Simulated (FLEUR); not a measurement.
# Collinear magnetic orders of V2O3 (Karelianite) with FLEUR, part 3 of 3

Aim: find out whether V2O3 (Karelianite) carries moments, and which collinear order costs least.

FLEUR MaX-R8.1; PBE with U = 3.2 eV on V d; all-electron FLAPW, Dirac cores, scalar-relativistic bands.

So far, largest spin moment in the muffin-tin sphere (μB): step 2 (order 1, typed as ferro ++++) 1.88; step 3 (order 2, typed as antiferro +-+-) 1.75; step 4 (order 3, typed as antiferro +--+) 1.77; step 5 (run 4 (antiferro ++--)) 1.75.

**6. Order 5, typed as ferri +++-**

Reversing part of the moments tests the sign of the couplings between them.

inp.xml reads:

```
<?xml version="1.0" encoding="UTF-8" standalone="no"?>
<fleurInput fleurInputVersion="0.39">
   <comment>
      V2O3
   </comment>
   <calculationSetup>
      <cutoffs Kmax="4.4" Gmax="13.2" GmaxXC="13.2" numbands="0"/>
      <scfLoop itmax="120" minDistance="0.0001" maxIterBroyd="15" imix="Anderson" alpha="0.05" precondParam="0.0" spinf="2.0" sdNocoIR="T"/>
      <coreElectrons ctail="T" frcor="F" kcrel="0" coretail_lmax="0"/>
      <xcFunctional name="pbe" relativisticCorrections="F"/>
      <magnetism jspins="2"/>
      <soc l_soc="F" theta="0.0" phi="0.0" spav="F"/>
      <expertModes spex="0" secvar="F"/>
      <geometryOptimization l_f="F" forcealpha="1.0" forcemix="BFGS" epsdisp="0.00001" epsforce="0.00001"/>
      <ldaU l_linMix="F" mixParam="0.05" spinf="1.0"/>
   </calculationSetup>
   <cell>
      <bzIntegration valenceElectrons="88.0" mode="hist" fermiSmearingEnergy="0.00183747">
         <kPointListSelection listName="default-1"/>
         <xi:include xmlns:xi="http://www.w3.org/2001/XInclude" href="kpts.xml"> </xi:include>
      </bzIntegration>
      <xi:include xmlns:xi="http://www.w3.org/2001/XInclude" href="sym.xml"> </xi:include>
      <bulkLattice scale="1.0">
         <bravaisMatrix>
            <row-1>    4.6789618844907022     2.7013999035429768     8.8199817321534084</row-1>
            <row-2>   -4.6789618844907022     2.7013999035429768     8.8199817321534084</row-2>
            <row-3>    0.0000000000000000    -5.4027998070670566     8.8199817321534084</row-3>
         </bravaisMatrix>
      </bulkLattice>
   </cell>
   <atomSpecies>
      <species name="Vanadium (2.001" element="V" atomicNumber="23">
         <mtSphere radius="2.31" gridPoints="763" logIncrement="0.016"/>
         <atomicCutoffs lmax="8" lnonsphr="6"/>
         <electronConfig flipSpins="F">
            <coreConfig>(1s1/2) (2s1/2) (2p1/2) (2p3/2)</coreConfig>
            <valenceConfig>(3s1/2) (3p1/2) (3p3/2) (4s1/2) (3d3/2) (3d5/2)</valenceConfig>
            <stateOccupation state="(3d3/2)" spinUp="0.7005" spinDown="0.4995"/>
            <stateOccupation state="(3d5/2)" spinUp="1.8" spinDown="0.0"/>
         </electronConfig>
         <energyParameters s="4" p="4" d="3" f="4"/>
         <ldaU l="2" U="3.2" J="0.0" l_amf="F"/>
         <lo type="SCLO" l="0" n="3" eDeriv="0"/>
         <lo type="SCLO" l="1" n="3" eDeriv="0"/>
      </species>
      <species name="Vanadium (-2.001" element="V" atomicNumber="23">
         <mtSphere radius="2.31" gridPoints="763" logIncrement="0.016"/>
         <atomicCutoffs lmax="8" lnonsphr="6"/>
         <electronConfig flipSpins="F">
            <coreConfig>(1s1/2) (2s1/2) (2p1/2) (2p3/2)</coreConfig>
            <valenceConfig>(3s1/2) (3p1/2) (3p3/2) (4s1/2) (3d3/2) (3d5/2)</valenceConfig>
            <stateOccupation state="(3d3/2)" spinUp="0.4995" spinDown="0.7005"/>
            <stateOccupation state="(3d5/2)" spinUp="0.0" spinDown="1.8"/>
         </electronConfig>
         <energyParameters s="4" p="4" d="3" f="4"/>
         <ldaU l="2" U="3.2" J="0.0" l_amf="F"/>
         <lo type="SCLO" l="0" n="3" eDeriv="0"/>
         <lo type="SCLO" l="1" n="3" eDeriv="0"/>
      </species>
      <species name="Oxygen (O)" element="O" atomicNumber="8">
         <mtSphere radius="1.31" gridPoints="433" logIncrement="0.024"/>
         <atomicCutoffs lmax="6" lnonsphr="4"/>
         <electronConfig flipSpins="F">
            <coreConfig>(1s1/2)</coreConfig>
            <valenceConfig>(2s1/2) (2p1/2) (2p3/2)</valenceConfig>
            <stateOccupation state="(2p1/2)" spinUp="0.666667" spinDown="0.666667"/>
            <stateOccupation state="(2p3/2)" spinUp="1.333333" spinDown="1.333333"/>
         </electronConfig>
         <energyParameters s="2" p="2" d="3" f="4"/>
      </species>
   </atomSpecies>
   <atomGroups>
      <atomGroup species="Vanadium (2.001">
         <relPos label="                   1">.3463000000 .3463000000 .3463000000</relPos>
         <force calculate="T" relaxXYZ="TTT"/>
      </atomGroup>
      <atomGroup species="Vanadium (2.001">
         <relPos label="                   2">.1537000000 .1537000000 .1537000000</relPos>
         <force calculate="T" relaxXYZ="TTT"/>
      </atomGroup>
      <atomGroup species="Vanadium (2.001">
         <relPos label="                   3">-.3463000000 -.3463000000 -.3463000000</relPos>
         <force calculate="T" relaxXYZ="TTT"/>
      </atomGroup>
      <atomGroup species="Vanadium (-2.001">
         <relPos label="                   4">-.1537000000 -.1537000000 -.1537000000</relPos>
         <force calculate="T" relaxXYZ="TTT"/>
      </atomGroup>
      <atomGroup species="Oxygen (O)">
         <relPos label="                   5">-.4350000000 -.0650000000 1.000/4.000</relPos>
         <relPos label="                   6">1.000/4.000 -.4350000000 -.0650000000</relPos>
         <relPos label="                   7">-.0650000000 1.000/4.000 -.4350000000</relPos>
         <force calculate="T" relaxXYZ="TTT"/>
      </atomGroup>
      <atomGroup species="Oxygen (O)">
         <relPos label="                   8">.4350000000 .0650000000 -1.000/4.000</relPos>
         <relPos label="                   9">-1.000/4.000 .4350000000 .0650000000</relPos>
         <relPos label="                  10">.0650000000 -1.000/4.000 .4350000000</relPos>
         <force calculate="T" relaxXYZ="TTT"/>
      </atomGroup>
   </atomGroups>
   <output dos="F" band="F" slice="F">
      <bandDOS minEnergy="-.5*Htr" maxEnergy="0.5*Htr" sigma="0.015" storeEVData="T"/>
      <plotting iplot="0" polar="F">
         <plot TwoD="T" vec1="  1.0  0.0  0.0" vec2="  0.0  1.0  0.0" vec3="  0.0  0.0  1.0" zero="  0.0  0.0  0.0" file="plot"/>
      </plotting>
      <moessbauerParams electricFieldGradient="F" isomerShift="F" coreHyperfine="F" valenceHyperfine="F"/>
   </output>
</fleurInput>
```

crystal.txt reads:

```
V2O3
&input film=F cartesian=F /
2.47599999999  1.42951926651  4.66733333330
-2.47599999999  1.42951926651  4.66733333330
0.00000000000  -2.85903853301  4.66733333330
1.8897261246
1.0 1.0 1.0

10
23 0.34630000000  0.34630000000  0.34630000000 : 2.001
23 0.15370000000  0.15370000000  0.15370000000 : 2.001
23 0.65370000000  0.65370000000  0.65370000000 : 2.001
23 0.84630000000  0.84630000000  0.84630000000 : -2.001
8 0.56500000000  0.93500000000  0.25000000000
8 0.25000000000  0.56500000000  0.93500000000
8 0.93500000000  0.25000000000  0.56500000000
8 0.43500000000  0.06500000000  0.75000000000
8 0.75000000000  0.43500000000  0.06500000000
8 0.06500000000  0.75000000000  0.43500000000

&kpt div1=6 div2=6 div3=6 gamma=T /
```

Run with:

```bash
$ OMP_NUM_THREADS=1 inpgen -f crystal.txt > inpgen.log  # inp.xml is then edited as shown
$ OMP_NUM_THREADS=1 mpirun -n 4 fleur_MPI > fleur.log
```

The log of the run:

```text
[banner, memory and clock lines left out]
Welcome to FLEUR        (www.flapw.de)
      MaX-Release 8.1          (www.max-centre.eu)

 ========== k-point set info ==========
 Selected k-point list: default-1
 k-point list type: mesh
 6 x 6 x 6
 Number of k points: 40

 [... set-up left out ...]
 no density matrix found ... skipping LDA+U
 Reset of history
 Iteration:     1   Distance:      30.37419718 me/bohr^3
 Iteration:     2   Distance:      28.88120299 me/bohr^3
 Iteration:     3   Distance:      23.40885506 me/bohr^3
 Iteration:     4   Distance:      20.38012705 me/bohr^3
[...]
[... left out ...]
            <freeEnergy value="-4248.7699982376"/>
            <extrapolationTo0K value="-4248.7692671403"/>
         </totalEnergy>
         [... left out ...]
         <ldaUDensityMatrixConvergence>
            <distance spin="1" distance="0.000013"/>
            <distance spin="2" distance="0.000005"/>
         </ldaUDensityMatrixConvergence>
         <densityConvergence units="me/bohr^3">
            <chargeDensity spin="1" distance="0.0000497296"/>
            <chargeDensity spin="2" distance="0.0000555071"/>
            <overallChargeDensity distance="0.0000827604"/>
            <spinDensity distance="0.0000652599"/>
         </densityConvergence>
      </iteration>
```

Elapsed: 16 min, on 4 MPI ranks of Intel Xeon Platinum 8488C (Sapphire Rapids), shared host; peak memory 0.77 GiB; 65 min of CPU time.

This step gave:

```yaml
free_energy: -115614.9215 eV
program_s_band_gap_on_this_mesh_in_a_metal_only_a_level_spacing: 2.66e-4 eV
magnetization: 3.996 μB
final_state: ferrimagnetic
largest_moment: 1.812 μB
```

It lies 116 meV a seeded atom over the first start, and its largest moment is 1.81 μB against 1.88 μB.

**7. Start 6: no spin polarisation**

A spinless run shows what the cell costs with no moments; under a U that can hold a penalty on part-filled orbitals beside the lost exchange.

inp.xml: that of step 6 with these lines changed.

```diff
@@ -10,3 +10,3 @@
       <xcFunctional name="pbe" relativisticCorrections="F"/>
-      <magnetism jspins="2"/>
+      <magnetism jspins="1"/>
       <soc l_soc="F" theta="0.0" phi="0.0" spav="F"/>
@@ -31,3 +31,3 @@
    <atomSpecies>
-      <species name="Vanadium (2.001" element="V" atomicNumber="23">
+      <species name="Vanadium (V)" element="V" atomicNumber="23">
          <mtSphere radius="2.31" gridPoints="763" logIncrement="0.016"/>
@@ -37,18 +37,4 @@
             <valenceConfig>(3s1/2) (3p1/2) (3p3/2) (4s1/2) (3d3/2) (3d5/2)</valenceConfig>
-            <stateOccupation state="(3d3/2)" spinUp="0.7005" spinDown="0.4995"/>
-            <stateOccupation state="(3d5/2)" spinUp="1.8" spinDown="0.0"/>
-         </electronConfig>
-         <energyParameters s="4" p="4" d="3" f="4"/>
-         <ldaU l="2" U="3.2" J="0.0" l_amf="F"/>
-         <lo type="SCLO" l="0" n="3" eDeriv="0"/>
-         <lo type="SCLO" l="1" n="3" eDeriv="0"/>
-      </species>
-      <species name="Vanadium (-2.001" element="V" atomicNumber="23">
-         <mtSphere radius="2.31" gridPoints="763" logIncrement="0.016"/>
-         <atomicCutoffs lmax="8" lnonsphr="6"/>
-         <electronConfig flipSpins="F">
-            <coreConfig>(1s1/2) (2s1/2) (2p1/2) (2p3/2)</coreConfig>
-            <valenceConfig>(3s1/2) (3p1/2) (3p3/2) (4s1/2) (3d3/2) (3d5/2)</valenceConfig>
-            <stateOccupation state="(3d3/2)" spinUp="0.4995" spinDown="0.7005"/>
-            <stateOccupation state="(3d5/2)" spinUp="0.0" spinDown="1.8"/>
+            <stateOccupation state="(3d3/2)" spinUp="0.600000" spinDown="0.600000"/>
+            <stateOccupation state="(3d5/2)" spinUp="0.900000" spinDown="0.900000"/>
          </electronConfig>
@@ -72,15 +58,6 @@
    <atomGroups>
-      <atomGroup species="Vanadium (2.001">
+      <atomGroup species="Vanadium (V)">
          <relPos label="                   1">.3463000000 .3463000000 .3463000000</relPos>
-         <force calculate="T" relaxXYZ="TTT"/>
-      </atomGroup>
-      <atomGroup species="Vanadium (2.001">
          <relPos label="                   2">.1537000000 .1537000000 .1537000000</relPos>
-         <force calculate="T" relaxXYZ="TTT"/>
-      </atomGroup>
-      <atomGroup species="Vanadium (2.001">
          <relPos label="                   3">-.3463000000 -.3463000000 -.3463000000</relPos>
-         <force calculate="T" relaxXYZ="TTT"/>
-      </atomGroup>
-      <atomGroup species="Vanadium (-2.001">
          <relPos label="                   4">-.1537000000 -.1537000000 -.1537000000</relPos>
@@ -92,5 +69,2 @@
          <relPos label="                   7">-.0650000000 1.000/4.000 -.4350000000</relPos>
-         <force calculate="T" relaxXYZ="TTT"/>
-      </atomGroup>
-      <atomGroup species="Oxygen (O)">
          <relPos label="                   8">.4350000000 .0650000000 -1.000/4.000</relPos>
```

crystal.txt: that of step 6 with these lines changed.

```diff
@@ -9,6 +9,6 @@
 10
-23 0.34630000000  0.34630000000  0.34630000000 : 2.001
-23 0.15370000000  0.15370000000  0.15370000000 : 2.001
-23 0.65370000000  0.65370000000  0.65370000000 : 2.001
-23 0.84630000000  0.84630000000  0.84630000000 : -2.001
+23 0.34630000000  0.34630000000  0.34630000000
+23 0.15370000000  0.15370000000  0.15370000000
+23 0.65370000000  0.65370000000  0.65370000000
+23 0.84630000000  0.84630000000  0.84630000000
 8 0.56500000000  0.93500000000  0.25000000000
```

The log of the run:

```text
[banner, memory and clock lines left out]
Welcome to FLEUR        (www.flapw.de)
      MaX-Release 8.1          (www.max-centre.eu)

 ========== k-point set info ==========
 Selected k-point list: default-1
 k-point list type: mesh
 6 x 6 x 6
 Number of k points: 32

 [... set-up left out ...]
 no density matrix found ... skipping LDA+U
 Reset of history
 Iteration:     1   Distance:      29.18575485 me/bohr^3
 Iteration:     2   Distance:      26.90489025 me/bohr^3
 Iteration:     3   Distance:      22.68259662 me/bohr^3
 Iteration:     4   Distance:      10.88450168 me/bohr^3
[...]
<sumOfEigenvalues value="    -2434.8418300316">
               <coreElectrons value="-2396.5483507097"/>
               <valenceElectrons value="-38.2934793219"/>
            </sumOfEigenvalues>
         [... left out ...]
            <freeEnergy value="-4248.6112016376"/>
            <extrapolationTo0K value="-4248.6093511981"/>
         </totalEnergy>
         [... left out ...]
         <ldaUDensityMatrixConvergence>
            <distance spin="1" distance="0.000002"/>
         </ldaUDensityMatrixConvergence>
         <densityConvergence units="me/bohr^3">
            <chargeDensity spin="1" distance="0.0000197219"/>
         </densityConvergence>
      </iteration>
```

It took 87 s on 4 MPI ranks; peak memory 0.41 GiB; 5.8 min of CPU time.

Read from the output:

```
free energy                                                       : -115610.6004 eV
program's band gap on this mesh (in a metal only a level spacing) : 0.005098 eV
final state                                                       : non-magnetic (no spin polarisation)
```

It lies 1196 meV a seeded atom over the first start (under a U so large a difference can come mostly from another filling of the orbitals).

**8. Energies of the orders**

Free energies are divided by the number of seeded atoms.

Orders:

```
               start        final state  typed order kept  energy over the lowest (meV a seeded atom)  largest sphere moment (μB)  net moment (μB a primitive cell)  mesh matched  CPU time (s)
          ferro ++++      ferromagnetic               yes                                       13.63                       1.882                                 8           yes          1196
      antiferro +-+-  antiferromagnetic               yes                                       30.27                        1.75                                 0           yes          1358
      antiferro +--+  antiferromagnetic               yes                                           0                       1.766                                 0           yes          2385
      antiferro ++--  antiferromagnetic               yes                                       321.8                        1.75                                 0           yes          3517
          ferri +++-      ferrimagnetic               yes                                       129.3                       1.812                             3.996           yes          3925
no spin polarisation       non-magnetic                 -                                        1210                           0                                 0           yes         346.3
```

Eigenvalues of the occupation matrices of the first corrected atom:

```
         start             majority spin             minority spin
    ferro ++++  0.88 0.88 0.23 0.23 0.14  0.18 0.18 0.06 0.04 0.04
antiferro +-+-  0.88 0.88 0.21 0.21 0.11  0.19 0.19 0.08 0.05 0.05
antiferro +--+  0.88 0.88 0.22 0.22 0.10  0.19 0.19 0.08 0.05 0.05
antiferro ++--  0.88 0.65 0.33 0.22 0.21  0.19 0.18 0.07 0.06 0.05
    ferri +++-  0.88 0.88 0.22 0.22 0.12  0.18 0.18 0.08 0.05 0.04
```

**9. Summary of results**

| Item | Value |
| --- | --- |
| moments, largest by run | 1.88, 1.75, 1.77, 1.75, 1.81, 0 μB |
| spread of the energies | 1210 meV a seeded atom |

In words: No order can be named lowest. Under a U these runs seem to end in unlike orbital states: the occupations of the corrected shell differ between them, or their energies lie too far apart for exchange. The differences are then no exchange energies.

[Logs and program files are shortened in this print: banners, set-up blocks, solver, clock and traceback lines can be left out without a mark of their own.]

[Logs are printed without paths, hosts, clocks, repeated set-up lines and the standing remarks that a program may print on its own settings, such as how far it seeks lower states.]

[Hosts, paths, dates, database ids (printed as entryN), source tags and the programs' standing remarks are cut or masked in the printed files.]

[Where a cell is said to come from a database of computed structures, the database is the Materials Project.]
